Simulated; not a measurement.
# A breaking trace: 2-atom Au bridge, between Au (111) faces with pyramids, part 6 of 9

Aim: conductance and force as the electrodes are drawn apart.

The experiment to be reproduced. Chains of single gold atoms pulled in an STM with a force sensor at low temperature conduct close to 1 G0 and break at 1.5 ± 0.3 nN (Rubio-Bollinger et al., Phys. Rev. Lett. (2001), arXiv:cond-mat/0105277).

DFT PBE, plane waves, PAW; relaxation of a junction, electrodes held but for their tips (the session's first sound run).

So far, conductance of the junction (G₀): step 3 (the open system, displacement 0 Å) 0.921; step 5 (displacement 0.3 Å) 0.914; step 7 (displacement 0.6 Å) 0.881.

### 11. Transmission between the leads, displacement 1.2 Å

This step: DFT PBE, plane waves, PAW; transmission of a junction between electrodes.

The transmission is computed for this geometry in the same way.

Contents of input.yaml:

```yaml
crystal:
  lattice:
    - [8.8246926292, 0.0, 0.0]
    - [4.4123463146, 7.6424079975, 0.0]
    - [0.0, 0.0, 30.421968648]
  atoms:
    - { symbol: Au, position: [0.722222222, 0.722222222, -2.0e-10] }
    - { symbol: Au, position: [0.722222222, 0.055555556, -2.0e-10] }
    - { symbol: Au, position: [0.722222222, 0.388888889, -2.0e-10] }
    - { symbol: Au, position: [0.055555556, 0.722222222, -2.0e-10] }
    - { symbol: Au, position: [0.055555556, 0.055555556, -2.0e-10] }
    - { symbol: Au, position: [0.055555556, 0.388888889, -2.0e-10] }
    - { symbol: Au, position: [0.388888889, 0.722222222, -2.0e-10] }
    - { symbol: Au, position: [0.388888889, 0.055555556, -2.0e-10] }
    - { symbol: Au, position: [0.388888889, 0.388888889, -2.0e-10] }
    - { symbol: Au, position: [0.833333333, 0.833333333, 0.0789487738] }
    - { symbol: Au, position: [0.833333333, 0.166666667, 0.0789487738] }
    - { symbol: Au, position: [0.833333333, 0.5, 0.0789487738] }
    - { symbol: Au, position: [0.166666667, 0.833333333, 0.0789487738] }
    - { symbol: Au, position: [0.166666667, 0.166666667, 0.0789487738] }
    - { symbol: Au, position: [0.166666667, 0.5, 0.0789487738] }
    - { symbol: Au, position: [0.5, 0.833333333, 0.0789487738] }
    - { symbol: Au, position: [0.5, 0.166666667, 0.0789487738] }
    - { symbol: Au, position: [0.5, 0.5, 0.0789487738] }
    - { symbol: Au, position: [0.944444444, 0.944444444, 0.1578975473] }
    - { symbol: Au, position: [0.944444444, 0.277777778, 0.1578975473] }
    - { symbol: Au, position: [0.944444444, 0.611111111, 0.1578975473] }
    - { symbol: Au, position: [0.277777778, 0.944444444, 0.1578975473] }
    - { symbol: Au, position: [0.277777778, 0.277777778, 0.1578975473] }
    - { symbol: Au, position: [0.277777778, 0.611111111, 0.1578975473] }
    - { symbol: Au, position: [0.611111111, 0.944444444, 0.1578975473] }
    - { symbol: Au, position: [0.611111111, 0.277777778, 0.1578975473] }
    - { symbol: Au, position: [0.611111111, 0.611111111, 0.1578975473] }
    - { symbol: Au, position: [0.3882302408, 0.3882138961, 0.2306115665] }
    - { symbol: Au, position: [0.7235082889, 0.3882521396, 0.2306184991] }
    - { symbol: Au, position: [0.3882468602, 0.7235351953, 0.2306145709] }
    - { symbol: Au, position: [0.4999378045, 0.5000052202, 0.3003207074] }
    - { symbol: Au, position: [0.4993513531, 0.5000541387, 0.3838630027] }
    - { symbol: Au, position: [0.5006486469, 0.4999458613, 0.537188224] }
    - { symbol: Au, position: [0.5000621955, 0.4999947798, 0.6207305192] }
    - { symbol: Au, position: [0.6117697592, 0.6117861039, 0.6904396601] }
    - { symbol: Au, position: [0.2764917111, 0.6117478604, 0.6904327275] }
    - { symbol: Au, position: [0.6117531398, 0.2764648047, 0.6904366557] }
    - { symbol: Au, position: [0.388888889, 0.388888889, 0.7631536793] }
    - { symbol: Au, position: [0.388888889, 0.722222222, 0.7631536793] }
    - { symbol: Au, position: [0.388888889, 0.055555556, 0.7631536793] }
    - { symbol: Au, position: [0.722222222, 0.388888889, 0.7631536793] }
    - { symbol: Au, position: [0.722222222, 0.722222222, 0.7631536793] }
    - { symbol: Au, position: [0.722222222, 0.055555556, 0.7631536793] }
    - { symbol: Au, position: [0.055555556, 0.388888889, 0.7631536793] }
    - { symbol: Au, position: [0.055555556, 0.722222222, 0.7631536793] }
    - { symbol: Au, position: [0.055555556, 0.055555556, 0.7631536793] }
    - { symbol: Au, position: [0.5, 0.5, 0.8421024528] }
    - { symbol: Au, position: [0.5, 0.833333333, 0.8421024528] }
    - { symbol: Au, position: [0.5, 0.166666667, 0.8421024528] }
    - { symbol: Au, position: [0.833333333, 0.5, 0.8421024528] }
    - { symbol: Au, position: [0.833333333, 0.833333333, 0.8421024528] }
    - { symbol: Au, position: [0.833333333, 0.166666667, 0.8421024528] }
    - { symbol: Au, position: [0.166666667, 0.5, 0.8421024528] }
    - { symbol: Au, position: [0.166666667, 0.833333333, 0.8421024528] }
    - { symbol: Au, position: [0.166666667, 0.166666667, 0.8421024528] }
    - { symbol: Au, position: [0.611111111, 0.611111111, 0.9210512268] }
    - { symbol: Au, position: [0.611111111, 0.944444444, 0.9210512268] }
    - { symbol: Au, position: [0.611111111, 0.277777778, 0.9210512268] }
    - { symbol: Au, position: [0.944444444, 0.611111111, 0.9210512268] }
    - { symbol: Au, position: [0.944444444, 0.944444444, 0.9210512268] }
    - { symbol: Au, position: [0.944444444, 0.277777778, 0.9210512268] }
    - { symbol: Au, position: [0.277777778, 0.611111111, 0.9210512268] }
    - { symbol: Au, position: [0.277777778, 0.944444444, 0.9210512268] }
    - { symbol: Au, position: [0.277777778, 0.277777778, 0.9210512268] }
kpoints:
  mp_grid: { grid: [4, 4, 1] }
scf:
  occupations: { method: fermi_dirac, width: 0.1 }
hamiltonian:
  xc: pbe
output:
  transmission:
    leads: [[55, 0]]
    e_range: [-0.42, 0.42]
    de: 0.035
    kmesh: [4, 4]
  write_potential: true
  write_density: true
  volumetric_format: npy
```

On the command line:

```bash
dft run input.yaml --threads 16 --pin off --max-ram 61440MiB --backend cuda --events-out ev --progress --plain --runs-dir out --max-vram 78GiB
```

Numbers of over 12 decimals in the logs are rounded to 6 here.

What it wrote:

```text
Engine: dft, aarch64-unknown-linux-gnu
Pseudopotentials: kind: paw
Pseudopotential: Au, paw, valence charge 19, recommended cutoff 420 eV (normal), Au.paw
Functional definition: PBE
  parameter kappa = 0.804
  parameter beta = 0.066725
  exchange = pbe_x(kappa = kappa, mu = beta*pi^2/3)
  correlation = pbe_c(beta = beta)
[...]
Crystal: 64 atoms, lattice volume = 2051.715 Å³
Basis set: ecut = 420 eV, 40031 PW (Γ)
Bands: 730, of which v1, the nominal top of the filled ones, is band 608 counted from 1 (607 counted from 0)
Symmetry: 2 space group operations
Space group: P-1 (ITA 2), of the structure as read, at distance tolerance 1.3e-4 Å
k-points: 10 of 16
Non-local potential: Au, projectors of the file, l = 0: 3, l = 1: 2, l = 2: 2, l = 3: 1
PAW form: soft (Blöchl's): semilocal exchange-correlation on the pseudo side does not see the compensation charge
PAW one-centre angular grid: Au, 590 points (default); XC on 64 Gauss nodes
Initial density: superposition of atomic densities (neutral atoms: chi_scale 0, normalization atom), corrected by the library's trained network
Initial wavefunctions: pseudopotential atomic-orbital guess
[...]
Functional: x = pbe(κ = 0.804, μ = 0.219515), c = pbe(β = 0.066725)
SCF iter   1: F=—  HF=-841544.838116 eV  |F-HF|=—  |Δ(HF+E_count)|=         —  Δρ=3.90e-3  dr2=1.38e1  ethr=1.77e-3  ⟨swp⟩=6.0  Hψ=27727  notcnv=0  defer=546
preconditioner: auto → LDOS  [metal: Δε(μ)=0.050 eV  Ē_g=8.824 eV  σ=0.100 eV  W_gap=0.12  n_scr=540 (ndim 8)  ℏωp=21.8 eV  f_vac=0.399  D(μ)=24.98/eV (n_scr^D=110)  β→1.0]
SCF iter   2: F=—  HF=-841544.495299 eV  |F-HF|=—  |Δ(HF+E_count)|=   3.43e-1  Δρ=2.03e-3  dr2=9.23e-1  ethr=1.14e-3  ⟨swp⟩=1.4  Hψ=8423  notcnv=0  defer=833
SCF iter   3: F=—  HF=-841544.457126 eV  |F-HF|=—  |Δ(HF+E_count)|=   3.82e-2  Δρ=4.54e-4  dr2=1.34e-2  ethr=7.59e-5  ⟨swp⟩=1.6  Hψ=7398  notcnv=0  defer=839
SCF iter   4: F=—  HF=-841544.450984 eV  |F-HF|=—  |Δ(HF+E_count)|=   6.14e-3  Δρ=2.01e-4  dr2=2.14e-3  ethr=1.10e-6  ⟨swp⟩=3.1  Hψ=17474  notcnv=0  defer=836
SCF iter   5: F=—  HF=-841544.461807 eV  |F-HF|=—  |Δ(HF+E_count)|=   1.08e-2  Δρ=7.27e-5  dr2=2.62e-4  ethr=1.76e-7  ⟨swp⟩=2.0  Hψ=10185  notcnv=0  defer=836
SCF iter   6: F=—  HF=-841544.446114 eV  |F-HF|=—  |Δ(HF+E_count)|=   1.57e-2  Δρ=2.21e-5  dr2=2.41e-5  ethr=2.15e-8  ⟨swp⟩=2.3  Hψ=10332  notcnv=0  defer=836
SCF iter   7: F=—  HF=-841544.467061 eV  |F-HF|=—  |Δ(HF+E_count)|=   2.09e-2  Δρ=7.09e-6  dr2=1.85e-6  ethr=1.98e-9  ⟨swp⟩=3.0  Hψ=11513  notcnv=0  defer=836
SCF iter   8: F=—  HF=-841544.467061 eV  |F-HF|=—  |Δ(HF+E_count)|=   1.50e-7  Δρ=2.81e-6  dr2=3.54e-7  ethr=1.52e-10  ⟨swp⟩=2.8  Hψ=12131  notcnv=0  defer=836
SCF iter   9: F=-841544.467061 eV  HF=-841544.467061 eV  |F-HF|=0.00e0  |Δ(HF+E_count)|=   4.47e-8  Δρ=6.79e-7  dr2=1.23e-8  ethr=8.22e-12  ⟨swp⟩=15.9  Hψ=34190  notcnv=0
SCF 1 converged in 9 iterations: F = -841544.467061 eV  dr2 = 1.23e-8
[...]
transmission: 45 of 450 steps passed
transmission: 92 of 450 steps passed
[...]
transmission: 450 of 450 steps passed
WARN: the run was ended behind the SCF: a stop after 450 completed steps of the transmission. The result of record stands; what else was asked for is given out only as far as it was finished by then, or is formed of that. The run will not end as completed
SCF converged after 9 iterations
Free energy (F): -841544.467061 eV
Harris-Foulkes:  -841544.467061 eV  (|F-HF|=0.00e0)
Internal energy: -841543.703417 eV  (E = F + TS)
E sigma→0 (E₀):  -841544.085239 eV
Entropy (-TS):   -0.763644 eV (-11.932 meV/atom)
Fermi energy:    8.286982 eV
--- Per-component energies (eV) ---
  E_band       = -27649.423418
  E_kinetic    = 38665.681750
  E_local      = -1775674.615229  (includes V_loc(G=0)·N_el)
  E_nonlocal   = 4765.260049
[...]
```

Elapsed: 4.9 min, on 1 × NVIDIA GB200 with 16 threads of Arm Neoverse V2, shared host; peak memory 12 GiB.

The run was cut off at the time limit after its SCF cycle had converged; no result of it is taken.

### 12. Relaxation of the scattering region, displacement 1.5 Å

This step: DFT PBE, plane waves, PAW; relaxation of a junction, electrodes held but for their tips.

The electrodes are moved to a displacement of 1.5 Å, starting from the last relaxed geometry, with the added length put in thirds behind each tip atom and into one gap between the tips; the free atoms then relax.

The cell differs from the one that the last finished run ended in (c 30.422 → 30.722 Å).

Contents of input.yaml:

```yaml
crystal:
  lattice:
    - [8.8246926292, 0.0, 0.0]
    - [4.4123463146, 7.6424079975, 0.0]
    - [0.0, 0.0, 30.721968648]
  atoms:
    - { symbol: Au, position: [0.722222222, 0.722222222, 0.0] }
    - { symbol: Au, position: [0.722222222, 0.055555556, 0.0] }
    - { symbol: Au, position: [0.722222222, 0.388888889, 0.0] }
    - { symbol: Au, position: [0.055555556, 0.722222222, 0.0] }
    - { symbol: Au, position: [0.055555556, 0.055555556, 0.0] }
    - { symbol: Au, position: [0.055555556, 0.388888889, 0.0] }
    - { symbol: Au, position: [0.388888889, 0.722222222, 0.0] }
    - { symbol: Au, position: [0.388888889, 0.055555556, 0.0] }
    - { symbol: Au, position: [0.388888889, 0.388888889, 0.0] }
    - { symbol: Au, position: [0.833333333, 0.833333333, 0.078177839] }
    - { symbol: Au, position: [0.833333333, 0.166666667, 0.078177839] }
    - { symbol: Au, position: [0.833333333, 0.5, 0.078177839] }
    - { symbol: Au, position: [0.166666667, 0.833333333, 0.078177839] }
    - { symbol: Au, position: [0.166666667, 0.166666667, 0.078177839] }
    - { symbol: Au, position: [0.166666667, 0.5, 0.078177839] }
    - { symbol: Au, position: [0.5, 0.833333333, 0.078177839] }
    - { symbol: Au, position: [0.5, 0.166666667, 0.078177839] }
    - { symbol: Au, position: [0.5, 0.5, 0.078177839] }
    - { symbol: Au, position: [0.944444444, 0.944444444, 0.156355678] }
    - { symbol: Au, position: [0.944444444, 0.277777778, 0.156355678] }
    - { symbol: Au, position: [0.944444444, 0.611111111, 0.156355678] }
    - { symbol: Au, position: [0.277777778, 0.944444444, 0.156355678] }
    - { symbol: Au, position: [0.277777778, 0.277777778, 0.156355678] }
    - { symbol: Au, position: [0.277777778, 0.611111111, 0.156355678] }
    - { symbol: Au, position: [0.611111111, 0.944444444, 0.156355678] }
    - { symbol: Au, position: [0.611111111, 0.277777778, 0.156355678] }
    - { symbol: Au, position: [0.611111111, 0.611111111, 0.156355678] }
    - { symbol: Au, position: [0.388230241, 0.388213896, 0.228359645] }
    - { symbol: Au, position: [0.723508289, 0.38825214, 0.22836651] }
    - { symbol: Au, position: [0.38824686, 0.723535195, 0.22836262] }
    - { symbol: Au, position: [0.499937804, 0.50000522, 0.300643076] }
    - { symbol: Au, position: [0.499351353, 0.500054139, 0.38336958] }
    - { symbol: Au, position: [0.500648647, 0.499945861, 0.538452581] }
    - { symbol: Au, position: [0.500062196, 0.49999478, 0.621179086] }
    - { symbol: Au, position: [0.611769759, 0.611786104, 0.693462517] }
    - { symbol: Au, position: [0.276491711, 0.61174786, 0.693455652] }
    - { symbol: Au, position: [0.61175314, 0.276464805, 0.693459541] }
    - { symbol: Au, position: [0.388888889, 0.388888889, 0.765466483] }
    - { symbol: Au, position: [0.388888889, 0.722222222, 0.765466483] }
    - { symbol: Au, position: [0.388888889, 0.055555556, 0.765466483] }
    - { symbol: Au, position: [0.722222222, 0.388888889, 0.765466483] }
    - { symbol: Au, position: [0.722222222, 0.722222222, 0.765466483] }
    - { symbol: Au, position: [0.722222222, 0.055555556, 0.765466483] }
    - { symbol: Au, position: [0.055555556, 0.388888889, 0.765466483] }
    - { symbol: Au, position: [0.055555556, 0.722222222, 0.765466483] }
    - { symbol: Au, position: [0.055555556, 0.055555556, 0.765466483] }
    - { symbol: Au, position: [0.5, 0.5, 0.843644322] }
    - { symbol: Au, position: [0.5, 0.833333333, 0.843644322] }
    - { symbol: Au, position: [0.5, 0.166666667, 0.843644322] }
    - { symbol: Au, position: [0.833333333, 0.5, 0.843644322] }
    - { symbol: Au, position: [0.833333333, 0.833333333, 0.843644322] }
    - { symbol: Au, position: [0.833333333, 0.166666667, 0.843644322] }
    - { symbol: Au, position: [0.166666667, 0.5, 0.843644322] }
    - { symbol: Au, position: [0.166666667, 0.833333333, 0.843644322] }
    - { symbol: Au, position: [0.166666667, 0.166666667, 0.843644322] }
    - { symbol: Au, position: [0.611111111, 0.611111111, 0.921822162] }
    - { symbol: Au, position: [0.611111111, 0.944444444, 0.921822162] }
    - { symbol: Au, position: [0.611111111, 0.277777778, 0.921822162] }
    - { symbol: Au, position: [0.944444444, 0.611111111, 0.921822162] }
    - { symbol: Au, position: [0.944444444, 0.944444444, 0.921822162] }
    - { symbol: Au, position: [0.944444444, 0.277777778, 0.921822162] }
    - { symbol: Au, position: [0.277777778, 0.611111111, 0.921822162] }
    - { symbol: Au, position: [0.277777778, 0.944444444, 0.921822162] }
    - { symbol: Au, position: [0.277777778, 0.277777778, 0.921822162] }
kpoints:
  mp_grid: { grid: [2, 2, 1] }
scf:
  occupations: { method: fermi_dirac, width: 0.1 }
hamiltonian:
  xc: pbe
relax:
  constraints:
    - { sites: [0, 1, 2, 3, 4, 5, 6, 7, 8, 9, 10, 11, 12, 13, 14, 15, 16, 17, 18, 19, 20, 21, 22, 23, 24, 25, 26, 37, 38, 39, 40, 41, 42, 43, 44, 45, 46, 47, 48, 49, 50, 51, 52, 53, 54, 55, 56, 57, 58, 59, 60, 61, 62, 63] }
  f_tol: 0.05
  max_steps: 45
```

What it wrote:

```text
[...]
Crystal: 64 atoms, lattice volume = 2071.948 Å³
Basis set: ecut = 420 eV, 40561 PW (Γ), exchange–correlation on 120×120×432 points (8 copies of the dense FFT grid, shifted against one another)
Bands: 730, of which v1, the nominal top of the filled ones, is band 608 counted from 1 (607 counted from 0)
Symmetry: 2 space group operations
[...]
k-points: 4
[...]
- { symbol: Au, position: [0.388889, 0.722222, -3.125000169659081e-10] }
    - { symbol: Au, position: [0.388888889, 0.055555556, -3.125000169659081e-10] }
    - { symbol: Au, position: [0.388888889, 0.388889, -3.125000169659081e-10] }
    - { symbol: Au, position: [0.833333, 0.833333, 0.078178] }
    - { symbol: Au, position: [0.833333, 0.166667, 0.078178] }
[...]
- { symbol: Au, position: [0.944444, 0.277778, 0.921822] }
    - { symbol: Au, position: [0.277777778, 0.611111, 0.921822] }
    - { symbol: Au, position: [0.277778, 0.944444, 0.921822] }
    - { symbol: Au, position: [0.277777778, 0.277778, 0.921822] }
[key lines of the parts left out:]
SCF converged after 6 iterations
```

It took 4.8 s on 1 × NVIDIA GB200 with 16 threads; peak memory 1.7 GiB; 15 s of CPU time.

The largest force component on a free atom ends at 0.028 eV/Å, under the limit of 0.05. The apex atoms end 10.06 Å apart, and their nearest bridge atoms lie at 2.54 Å (Au–Au) and 2.54 Å (Au–Au).

[end of part 6 of 9]

[Logs are printed without paths, hosts, clocks, repeated set-up lines and the standing remarks that a program may print on its own settings, such as how far it seeks lower states.]

[Hosts, paths, dates, database ids (printed as entryN), source tags and the programs' standing remarks are cut or masked in the printed files.]
